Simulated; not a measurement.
# TlCl (Pm-3m): how ε∞ follows the gap

The empty bands of TlCl (Pm-3m) are shifted up rigidly by Δ, and ε∞ is computed for each shift.

Symmetry: Pm-3m, No. 221, cubic system. The conventional cell has a = 3.834 Å, b = 3.834 Å, c = 3.834 Å, α = 90.00°, β = 90.00°, γ = 90.00°. Around Tl on site a lie 8 Cl at 3.32 Å. Around Cl on site b lie 8 Tl at 3.32 Å.

Method: LDA, independent particles, k-mesh 6×6×6 with interpolation inside its cells, Gaussian parameter 0.1 eV.

Launch of the response step: `dft run input.yaml --threads 4 --pin off --max-ram 8192MiB --backend cpu --events-out ev --progress --plain --runs-dir out`. The series took 47 s in all, on 4 threads of Intel(R) Xeon(R) Processor @ 2.50GHz (Skylake/Cascade Lake), with other jobs on the host.

```
Δ (eV)     ε∞
  0.00  6.275
  0.40  5.911
  0.80  5.600
  1.20  5.333
  1.60  5.099
  2.00      ?
```

With one effective transition at E₀ and fixed dipole strength, ε∞ − 1 = A/(E₀ + Δ), so 1/(ε∞ − 1) is linear in Δ.

Working, on the rows shown:

| x = Δ (eV) | y = 1/(ε∞ − 1) |
| --- | --- |
| 0 | 0.189573 |
| 0.4 | 0.203625 |
| 0.8 | 0.217391 |
| 1.2 | 0.230787 |
| 1.6 | 0.243962 |

Means: x̄ = 0.8, ȳ = 0.21707. Σ(x − x̄)(y − ȳ) = 0.05438, Σ(x − x̄)² = 1.6. Slope = 0.05438 / 1.6 = 0.03398; intercept = ȳ − slope · x̄ = 0.18988. Turned back into ε∞, the line misses the rows shown by at most 0.0085.

What does the fit predict for the withheld row, and how well does it do?

At x = 2 the line gives y = 0.25785, that is 4.878. The run gave 4.892, so the extrapolation is off by 0.014, 1.0 % of the range in the table.

Refitted with all rows, the slope is 0.03366 and the intercept 0.19005. These give E₀ = intercept/slope = 5.6 eV, far above the least direct gap of 1.86 eV: most of the screening comes from transitions well over the edge. Over the first step ε∞ falls by 14 % per eV. The cell comes from an older database entry, whose edges can be off by a per cent or so. Excitons are left out and so are local fields. Spin-orbit coupling is left out.

[Logs are printed without paths, hosts, clocks, repeated set-up lines and the standing remarks that a program may print on its own settings, such as how far it seeks lower states.]
